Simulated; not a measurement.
Entries from a set of simulations; values are calculated unless marked as measured.

## Phonon-limited resistivity of Ni (Fm-3m)

The structure is cubic, space group Fm-3m (No. 225). Conventional cell: a = 3.518 Å, b = 3.518 Å, c = 3.518 Å, α = 90.00°, β = 90.00°, γ = 90.00°. Nearest to Ni lie 12 Ni at 2.49 Å.

```yaml
method: DFT PBE, scalar-relativistic, plane waves, PAW; PAW set soft_1
program: unnamed code
settings_of_one_run: cutoff 420 eV, 24×24×24 k-mesh, Gaussian occupations, smearing width 0.15 eV, collinear spin, 36×36×36 scattering mesh, 6×6×6 q-mesh, PAW set soft 1, starting moments 0.72 μB
cost: 6 runs, 7.9 min in all on 1 × NVIDIA GB200 with 16 threads of Arm Neoverse V2, shared host (the runs of this entry)
notes: The run is spin-polarised, with a total moment of 0.64 μB a cell (absolute 0.74). The Sommerfeld coefficient follows from γ = (π²/3) k_B² N(E_F)(1 + λ) with both spins counted, 5.00 with the factor and 3.84 without (mJ/(mol K²), run with q 6×6×6, k 24×24×24, scattering 36×36×36). In the run quoted no mode is imaginary at the wavevectors of the 6×6×6 mesh; wavevectors off that mesh are interpolated. Only scattering by harmonic phonons counts; impurities, grain boundaries, magnons and spin disorder and thermal expansion are left out. The magnetic order is the one started from and need not be the ground state.
run: PBE, q 6×6×6, k 24×24×24, scattering 36×36×36
coupling_constant_lambda: spin up: 0.0567; spin down: 0.332
log_mean_phonon_energy_omega_log: spin up: 23.3 meV; spin down: 23.4 meV
states_at_the_fermi_level: spin up: 0.173 states/eV/spin/cell; spin down: 1.46 states/eV/spin/cell
resistivity_at_300_k: 1.89 μΩ cm
drude_plasma_energy: spin up: 5.09 eV; spin down: 4.92 eV
resistivity_times_mean_free_path: 4.19 × 10⁻¹⁶ Ω m²
hall_coefficient_at_300_k: -10 × 10⁻¹¹ m³/C
change_between_its_two_finest_scattering_meshes: λ 0 %, resistivity at 300 K 2 %
time_of_that_run: 4.6 min
```

On the last rung that gave a resistivity at the base settings (q 6×6×6, k 24×24×24, scattering 36×36×36), Ni (Fm-3m) has λ = 0.30 and a phonon-limited resistivity of 1.89 μΩ cm at 300 K. Spin-disorder or residual scattering, left out here, can add to the phonon part.

## Electron–phonon scattering in Co (P6_3/mmc)

Symmetry: P6_3/mmc, No. 194, hexagonal system. Conventional cell: a = 2.495 Å, b = 2.495 Å, c = 4.035 Å, α = 90.00°, β = 90.00°, γ = 120.00°. Nearest to Co lie 12 Co at 2.48 to 2.49 Å.

```yaml
method: DFT PBE, scalar-relativistic, plane waves, PAW; PAW set soft_1
program: unnamed code
settings_of_one_run: cutoff 420 eV, 24×24×12 k-mesh, Gaussian occupations, smearing width 0.15 eV, collinear spin, 36×36×20 scattering mesh, 6×6×3 q-mesh, PAW set soft 1, starting moments 1.87 1.87 μB
cost: 7 runs, 14 min in all on 1 × NVIDIA GB200 with 16 threads of Arm Neoverse V2, shared host (the runs of this entry)
notes: The run is spin-polarised, with a total moment of 3.23 μB a cell (absolute 3.56). In the run quoted no mode is imaginary at the wavevectors of the 6×6×3 mesh; wavevectors off that mesh are interpolated. Only scattering by harmonic phonons counts; impurities, grain boundaries, magnons and spin disorder and thermal expansion are left out. The magnetic order is the one started from and need not be the ground state.
run: PBE, q 6×6×3, k 24×24×12, scattering 36×36×20
coupling_constant_lambda: spin up: 0.0701; spin down: 0.602
log_mean_phonon_energy_omega_log: spin up: 22.6 meV; spin down: 23.3 meV
states_at_the_fermi_level: spin up: 0.309 states/eV/spin/cell; spin down: 1.41 states/eV/spin/cell
resistivity_at_300_k: 2.45, 2.45, 3.12 μΩ cm (xx, yy, zz)
drude_plasma_energy: spin up: 5.05, 5.05, 4.91 eV (xx, yy, zz); spin down: 3.41, 3.41, 4.61 eV (xx, yy, zz)
resistivity_times_mean_free_path: 7.38, 7.38, 4.83 × 10⁻¹⁶ Ω m² (xx, yy, zz)
hall_coefficient_at_300_k: -16, -16, -14 (field along x, y, z) × 10⁻¹¹ m³/C
change_between_its_two_finest_scattering_meshes: λ 1 %
time_of_that_run: 7.9 min
```

On the last rung that gave a resistivity at the base settings (q 6×6×3, k 24×24×12, scattering 36×36×20), Co (P6_3/mmc) has λ = 0.51 and a phonon-limited resistivity of 2.67 μΩ cm at 300 K. Spin-disorder or residual scattering, left out here, can add to the phonon part.

[Logs are printed without paths, hosts, clocks, repeated set-up lines and the standing remarks that a program may print on its own settings, such as how far it seeks lower states.]

[Hosts, paths, dates, database ids (printed as entryN), source tags and the programs' standing remarks are cut or masked in the printed files.]
